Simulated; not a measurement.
# CdS: spin Hall conductivity from Wannier functions

Wanted: a Wannier model of CdS with spin–orbit coupling and its spin Hall conductivity.

Calculated with an electronic-structure code; PBE, plane waves, spinors with spin–orbit coupling; Wannier interpolation.

### 1. The starting structure

Symmetry: F-43m, No. 216, cubic system. Conventional cell: a = 5.833 Å, b = 5.833 Å, c = 5.833 Å, α = 90.00°, β = 90.00°, γ = 90.00°. Cd has 4 S at 2.53 Å nearest. S has 4 Cd at 2.53 Å nearest. Farther neighbours and most contacts between anions are not listed.

The cell is taken from the Crystallography Open Database. 

### 2. Self-consistent run

A spin Hall current needs spin–orbit coupling here, so the states are spinors from the start. The run fixes the density and the energy scale for the windows of the Wannier step. A path through the zone is solved too, as a test for the model.

input.yaml reads:

```yaml
crystal:
  lattice:
    - [0.0, 2.9165, 2.9165]
    - [2.9165, 0.0, 2.9165]
    - [2.9165, 2.9165, 0.0]
  atoms:
    - { symbol: Cd, position: [0.0, 0.0, 0.0] }
    - { symbol: S, position: [0.25, 0.25, 0.25] }
kpoints:
  mp_grid: { grid: [6, 6, 6] }
  band_path:
    path:
      - [0.0, 0.0, 0.0]
      - [-0.5, -0.5, 0.0]
      - [-0.375, -0.375, 0.25]
      - [-0.375, 0.0, 0.375]
      - [0.0, 0.0, 0.0]
      - [0.0, 0.0, 0.5]
    npoints: 15
scf:
  occupations: { method: fermi_dirac, width: 0.05 }
  n_extra_bands: 4
  max_iter: 120
hamiltonian:
  xc: pbe
magnetization:
  noncollinear: true
  spin_orbit: true
output:
  write_bands: true
  eigenvalues: true
checkpoint:
  write: ck
```

On the command line:

```console
> dft run input.yaml --threads 2 --pin off --max-ram 5120MiB --backend cpu --events-out ev --progress --plain --runs-dir out
```

Numbers of over 12 decimals in the logs are rounded to 6 here.

The program printed:

```text
scf.n_extra_bands = 4 over 26 filled bands (N_el = 26.0): the run solves 30 bands
Engine: dft, x86_64-unknown-linux-gnu
Pseudopotentials: kind: paw_fr
Pseudopotential: Cd, paw_fr, valence charge 20, recommended cutoff 420 eV (normal), Cd.paw#standard-fr
Pseudopotential: S, paw_fr, valence charge 6, recommended cutoff 420 eV (normal), S.paw#standard-fr
Functional definition: PBE
  parameter kappa = 0.804
  parameter beta = 0.066725
  exchange = pbe_x(kappa = kappa, mu = beta*pi^2/3)
  correlation = pbe_c(beta = beta)
non-collinear run that drives no moment, with spin-orbit: no starting moment large enough to seed its density (crystal.atoms[].spin), no starting occupations that ask for one, no magnetisation constraint and no magnetic field, so the semilocal B_xc is pinned to zero
Crystal: 2 atoms, lattice volume = 49.615 Å³
Basis set: ecut = 420 eV, 941 PW (Γ)
Bands: 30, of which v1, the nominal top of the filled ones, is band 26 counted from 1 (25 counted from 0)
Symmetry: 24 space group operations + 24 with time reversal
Magnetic group: BNS 216.75 (UNI 1577), of the structure as read, at distance tolerance 3.7e-5 Å
k-points: 16 of 216 (time reversal used)
Projection manifold: j_resolved (fully-relativistic pseudo-atomic orbitals)
Non-local potential: Cd, projectors of the file, l = 0: 3, l = 1: 4, l = 2: 4, l = 3: 2
Non-local potential: S, projectors of the file, l = 0: 2, l = 1: 4, l = 2: 4
PAW form: soft (Blöchl's): semilocal exchange-correlation on the pseudo side does not see the compensation charge
PAW one-centre angular grid: Cd, 590 points (default); XC on 64 Gauss nodes
PAW one-centre angular grid: S, 110 points (default); XC on 64 Gauss nodes
Initial density: superposition of atomic densities (chi_scale 0.1, normalization cell, long waves kept (reshape's long-wave potential 0.00 eV rms))
Initial wavefunctions: pseudopotential atomic-orbital guess
Functional: x = pbe(κ = 0.804, μ = 0.219515), c = pbe(β = 0.066725)
SCF iter   1: F=—  HF=-9160.583607 eV  |F-HF|=—  |Δ(HF+E_count)|=         —  Δρ=2.95e-2  dr2=3.76e-1  dr2_m=0.00e0 (ungated)  ethr=3.10e-3  |M|=0.00e0 ∫|m|=0.00e0 μB  |m|>n=0.0e0 m-floor=0.0e0 τ_xc=0.0e0  β_m=0.30  ⟨swp⟩=8.0  Hψ=2523  notcnv=0
preconditioner: auto → none  [insulator: Δε(μ)=1.353 eV  Ē_g=11.100 eV  σ=0.050 eV  W_gap=1.00  n_scr=14 (ndim 8)  ℏωp=22.4 eV  f_vac=0.066  D(μ)=0.00/eV (n_scr^D=0)  ε∞_Penn≈5.1]
SCF iter   2: F=—  HF=-9160.506269 eV  |F-HF|=—  |Δ(HF+E_count)|=   7.73e-2  Δρ=1.63e-2  dr2=8.87e-2  dr2_m=0.00e0 (ungated)  ethr=1.45e-3  |M|=0.00e0 ∫|m|=0.00e0 μB  |m|>n=0.0e0 m-floor=0.0e0 τ_xc=0.0e0  β_m=0.42  ⟨swp⟩=3.0  Hψ=948  notcnv=0
SCF iter   3: F=—  HF=-9160.499005 eV  |F-HF|=—  |Δ(HF+E_count)|=   7.26e-3  Δρ=5.95e-3  dr2=8.76e-3  dr2_m=0.00e0 (ungated)  ethr=3.41e-4  |M|=0.00e0 ∫|m|=0.00e0 μB  |m|>n=0.0e0 m-floor=0.0e0 τ_xc=0.0e0  β_m=0.59  ⟨swp⟩=2.9  Hψ=814  notcnv=0
SCF iter   4: F=—  HF=-9160.500234 eV  |F-HF|=—  |Δ(HF+E_count)|=   1.23e-3  Δρ=3.97e-4  dr2=4.21e-5  dr2_m=0.00e0 (ungated)  ethr=3.37e-5  |M|=0.00e0 ∫|m|=0.00e0 μB  |m|>n=0.0e0 m-floor=0.0e0 τ_xc=0.0e0  β_m=0.71  ⟨swp⟩=2.9  Hψ=786  notcnv=0
SCF iter   5: F=—  HF=-9160.500253 eV  |F-HF|=—  |Δ(HF+E_count)|=   1.91e-5  Δρ=1.66e-4  dr2=1.42e-5  dr2_m=0.00e0 (ungated)  ethr=1.62e-7  |M|=0.00e0 ∫|m|=0.00e0 μB  |m|>n=0.0e0 m-floor=0.0e0 τ_xc=0.0e0  β_m=0.61  ⟨swp⟩=2.0  Hψ=768  notcnv=0
SCF iter   6: F=—  HF=-9160.500249 eV  |F-HF|=—  |Δ(HF+E_count)|=   3.43e-6  Δρ=5.03e-5  dr2=6.86e-7  dr2_m=0.00e0 (ungated)  ethr=5.46e-8  |M|=0.00e0 ∫|m|=0.00e0 μB  |m|>n=0.0e0 m-floor=0.0e0 τ_xc=0.0e0  β_m=0.65  ⟨swp⟩=2.0  Hψ=742  notcnv=0
SCF iter   7: F=-9160.500250 eV  HF=-9160.500250 eV  |F-HF|=3.32e-8  |Δ(HF+E_count)|=   6.16e-7  Δρ=7.58e-6  dr2=1.91e-8  dr2_m=0.00e0 (ungated)  ethr=3.85e-10  |M|=0.00e0 ∫|m|=0.00e0 μB  |m|>n=0.0e0 m-floor=0.0e0 τ_xc=0.0e0  ⟨swp⟩=4.6  Hψ=1374  notcnv=0
SCF 1 converged in 7 iterations: F = -9160.500250 eV  dr2 = 1.91e-8
  greatest PAW one-centre occupation: 1.000 electrons in one spin orbital (limit 2), on the Cd atom at site 0 (counted from 0), in its partial waves of l = 0
NSCF: frozen V_eff on 76 k-points
SCF converged after 7 iterations
Magnetization: |M| = 0.0000 μB,  M = (+0.0000, +0.0000, +0.0000) μB
Absolute magnetization: 0.0000 μB (∫|m|)
  site 0: m = (+0.0000, +0.0000, +0.0000) μB, |m| = 0.0000 μB  (R = 1.04 Å)
  site 1: m = (+0.0000, +0.0000, +0.0000) μB, |m| = 0.0000 μB  (R = 1.04 Å)
Free energy (F): -9160.500250 eV
Harris-Foulkes:  -9160.500250 eV  (|F-HF|=3.32e-8)
Internal energy: -9160.500250 eV  (E = F + TS)
E sigma→0 (E₀):  -9160.500250 eV
Entropy (-TS):   -0.000000 eV (-0.000 meV/atom)
Fermi energy:    7.517037 eV
--- Per-component energies (eV) ---
  E_band       = -507.418978
  E_kinetic    = 612.137114
  E_local      = -4010.940771  (includes V_loc(G=0)·N_el)
  E_nonlocal   = 60.281044
  E_hartree    = 1842.376349
  E_xc         = -274.053654
  E_vxc        = -309.331287  (∫ρ·V_xc dr)
  E_paw        = -4685.319048  (= ΣΔE_a)
  E_vpaw       = -544.311088  (= ΣTr[D̂ρ^β])
  E_aug_tail   = 0.000016  (compensation charges beyond the density's cutoff)
  E_ewald      = -2704.981299
  E_smearing   = -0.000000  (= −TS)
  E_closure    = -0.000000  (closes the sum)
  Σ components = -9160.500250   (vs F -9160.500250, Δ=0.00e0)
--- Band table (eV; the first three rows and the last of 16) ---
  k-point 0: bands = [... 22 lower, 6.9280, 6.9280, 6.9280, 6.9280, 8.0574, 8.0574, 13.1481, 13.1481]
  k-point 1: bands = [... 22 lower, 6.6914, 6.6914, 6.7107, 6.7395, 9.2179, 9.2179, 13.0533, 13.0533]
  k-point 2: bands = [... 22 lower, 6.3145, 6.3145, 6.3406, 6.3687, 9.8867, 9.8867, 13.5970, 13.5970]
  k-point 15: bands = [... 22 lower, 4.6963, 4.7729, 4.7923, 4.8193, 11.6216, 11.6443, 12.0028, 12.0247]
```

Elapsed: 2.6 s, on 2 threads of AMD EPYC 9R45, shared host; peak memory 0.45 GiB.

The column dr2 measures how far the density is from self-consistency, as an energy; F and HF (Harris–Foulkes) agree once it is small.

This step gave:

```
Fermi energy                      : 7.517 eV
gap, the smaller of mesh and path : 1.129 eV
```

The electronic bands at the labelled points (eV, zero at the Fermi level; v1 is the highest filled band, c1 the lowest empty one):

```tsv
point	v4	v3	v2	v1	c1	c2	c3	c4
Γ	-0.59	-0.59	-0.59	-0.59	0.54	0.54	5.63	5.63
0.47 of the way	-1.54	-1.54	-1.52	-1.52	2.85	2.85	4.32	4.32
X	-2.49	-2.49	-2.48	-2.48	2.95	2.95	3.75	3.75
0.47 of the way	-2.75	-2.70	-2.41	-2.40	3.20	3.22	4.01	4.01
U	-3.16	-3.11	-2.14	-2.12	3.63	3.63	4.83	4.84
0.53 of the way	-3.02	-2.97	-2.36	-2.30	4.48	4.50	4.92	4.96
K	-3.16	-3.11	-2.14	-2.12	3.63	3.63	4.83	4.84
0.53 of the way	-1.84	-1.81	-0.98	-0.96	2.83	2.84	5.40	5.46
Γ	-0.59	-0.59	-0.59	-0.59	0.54	0.54	5.63	5.63
0.47 of the way	-0.98	-0.98	-0.96	-0.93	2.10	2.10	5.59	5.59
L	-1.38	-1.38	-1.33	-1.33	2.41	2.41	6.29	6.29
```

The electronic bands as a text plot (rows in eV, shown from -5.0 to 3.8 only):

```
    3.6 |              +   ++       ++    ++
    3.2 |       +++++    ++                 +
    2.8 |      +     ++++                    +
    2.5 |     +                               +             +++++
    2.1 |    +                                 +          ++
    1.7 |   +                                   +       ++
    1.4 |  +                                     +     +
    1.0 | +                                       +   +
    0.7 |+                                         +++
    0.3 |
   -0.1 |
   -0.4 |*                                        *****
   -0.8 |****                                **************
   -1.2 | *  **                            **  ** *   *    ******
   -1.5 |  **  **                       ***   *  *              *
   -1.9 |    *  ***                   **     *  *      *
   -2.3 |     *    ***   *************     **  *        *
   -2.6 |      *      ****                *   *          *
   -3.0 |       *         ****************   *            *
   -3.4 |        *                    *     **             *
   -3.7 |         *                        *
   -4.1 |          **                    **                 *
   -4.5 |            *********************                   **
   -4.8 |                                                      **
         Γ             X    U        K              Γ           L
```

The run, held to time reversal, converged; its Fermi energy lies at 7.52 eV on this program's zero.

### 3. Wannier functions

Hall sums need up to millions of k-points, far too many to solve directly. Wannier functions carry the Hamiltonian from a coarse mesh to any point. States in the frozen window are kept exactly on the mesh, and the wide outer window gives the s and p orbitals states to project on.

Trial orbitals: Cd 5s, Cd 4d, S 3s and S 3p (20 spinor functions). The windows are counted from 7.49 eV, midway between the highest filled and the lowest empty state of the run before: outer to 10.0 eV above it, frozen to 0.2 eV.

input.yaml, the sections that differ from step 2:

```yaml
kpoints:
  mp_grid: { grid: [6, 6, 6] }
checkpoint:
  read: ck
output:
  wannier:
    kmesh: [4, 4, 4]
    projections:
      - { species: Cd, l: s, shell: 5 }
      - { species: Cd, l: d, shell: 4 }
      - { species: S, l: s, shell: 3 }
      - { species: S, l: p, shell: 3 }
    seedname: w
    disentanglement: { window: [-5.6, 17.49], frozen_window: [-5.6, 7.71] }
# crystal, scf, hamiltonian, magnetization: as in step 2
```

The program printed:

```text
[...]
Crystal: 2 atoms, lattice volume = 49.615 Å³
Basis set: ecut = 420 eV, 941 PW (Γ)
Bands: 30, of which v1, the nominal top of the filled ones, is band 26 counted from 1 (25 counted from 0)
[... 1 set-up line left out ...]
[...]
k-points: 16 of 216 (time reversal used)
Projection manifold: j_resolved (fully-relativistic pseudo-atomic orbitals)
[...]
Stability of the state it starts from, as read at its close in the noncollinear treatment: not read negative (Ritz values of 1 − χ₀K, real part plus size of imaginary part, from 0.94 to 1.0, by its mixing steps under the symmetry group of the SCF that read it)
[...]
iter 1 solved again at ethr=4.86e-7 eV; its pass at ethr=3.10e-3 eV (dr2=1.26e-4 eV) is discarded
SCF iter   1: F=—  HF=-9160.500250 eV  |F-HF|=—  |Δ(HF+E_count)|=         —  Δρ=7.60e-6  dr2=1.90e-8  dr2_m=0.00e0 (ungated)  ethr=4.86e-7  |M|=0.00e0 ∫|m|=0.00e0 μB  |m|>n=0.0e0 m-floor=0.0e0 τ_xc=0.0e0  β_m=0.30  ⟨swp⟩=3.0  Hψ=3719  notcnv=0
eigensolver tolerance schedule: the retry pair's looser diagonalisation over-reported the residual by 6645.27 of it (diagonalisation noise at an unbounded share of the residual, at the tolerance the schedule requests for it); recorded, not acted on — ethr = c·dr2/N_el stays at c = 1.0e-1
[...]
SCF iter   2: F=—  HF=-9160.500250 eV  |F-HF|=—  |Δ(HF+E_count)|=   2.78e-7  Δρ=5.09e-6  dr2=8.02e-9  dr2_m=0.00e0 (ungated)  ethr=7.31e-11  |M|=0.00e0 ∫|m|=0.00e0 μB  |m|>n=0.0e0 m-floor=0.0e0 τ_xc=0.0e0  β_m=0.54  ⟨swp⟩=4.8  Hψ=1488  notcnv=0
SCF iter   3: F=-9160.500250 eV  HF=-9160.500250 eV  |F-HF|=1.44e-9  |Δ(HF+E_count)|=   2.19e-8  Δρ=1.49e-6  dr2=1.22e-9  dr2_m=0.00e0 (ungated)  ethr=3.09e-11  |M|=0.00e0 ∫|m|=0.00e0 μB  |m|>n=0.0e0 m-floor=0.0e0 τ_xc=0.0e0  ⟨swp⟩=1.0  Hψ=1308  notcnv=0
SCF 1 converged in 3 iterations: F = -9160.500250 eV  dr2 = 1.22e-9
[...]
NSCF: frozen V_eff on 10 k-points
the Wannier pass solved 10 of the 64 points of its mesh, and has the states at the others by symmetry: states obtained by the crystal's operations at points that were solved too leave a residual of 2.78e-13 eV (read by the count's bands and the next), within 5.56e-6 eV
[...]
SCF converged after 3 iterations
Magnetization: |M| = 0.0000 μB,  M = (+0.0000, +0.0000, +0.0000) μB
Absolute magnetization: 0.0000 μB (∫|m|)
  site 0: m = (+0.0000, +0.0000, +0.0000) μB, |m| = 0.0000 μB  (R = 1.04 Å)
  site 1: m = (+0.0000, +0.0000, +0.0000) μB, |m| = 0.0000 μB  (R = 1.04 Å)
Free energy (F): -9160.500250 eV
[...]
Internal energy: -9160.500250 eV  (E = F + TS)
E sigma→0 (E₀):  -9160.500250 eV
Entropy (-TS):   -0.000000 eV (-0.000 meV/atom)
Fermi energy:    7.517132 eV
[...]
--- Band table (eV; the first three rows and the last of 16) ---
  k-point 0: bands = [... 22 lower, 6.9281, 6.9281, 6.9281, 6.9281, 8.0576, 8.0576, 13.1481, 13.1481]
  k-point 1: bands = [... 22 lower, 6.6914, 6.6914, 6.7108, 6.7395, 9.2180, 9.2180, 13.0534, 13.0534]
  k-point 2: bands = [... 22 lower, 6.3146, 6.3146, 6.3406, 6.3687, 9.8868, 9.8868, 13.5972, 13.5972]
  k-point 15: bands = [... 22 lower, 4.6964, 4.7730, 4.7923, 4.8193, 11.6218, 11.6445, 12.0029, 12.0248]
```

Elapsed: 2.5 s, on 2 threads; peak memory 0.48 GiB.

The run wrote the overlaps, projections and energies for the next step.

### 4. Outcome

```json
{"Hall conductivities": "none obtained"}
```

In words: No Hall value is taken from this chain: it ended before the sums over the zone.

[Logs and program files are shortened in this print: banners, set-up blocks, solver, clock and traceback lines can be left out without a mark of their own.]

[Logs are printed without paths, hosts, clocks, repeated set-up lines and the standing remarks that a program may print on its own settings, such as how far it seeks lower states.]

[Hosts, paths, dates, database ids (printed as entryN), source tags and the programs' standing remarks are cut or masked in the printed files.]

[Where a cell is said to come from a database of computed structures, the database is the Materials Project.]

[Lattice constants of own cells that a recipe calls measured were typed without a cited source.]
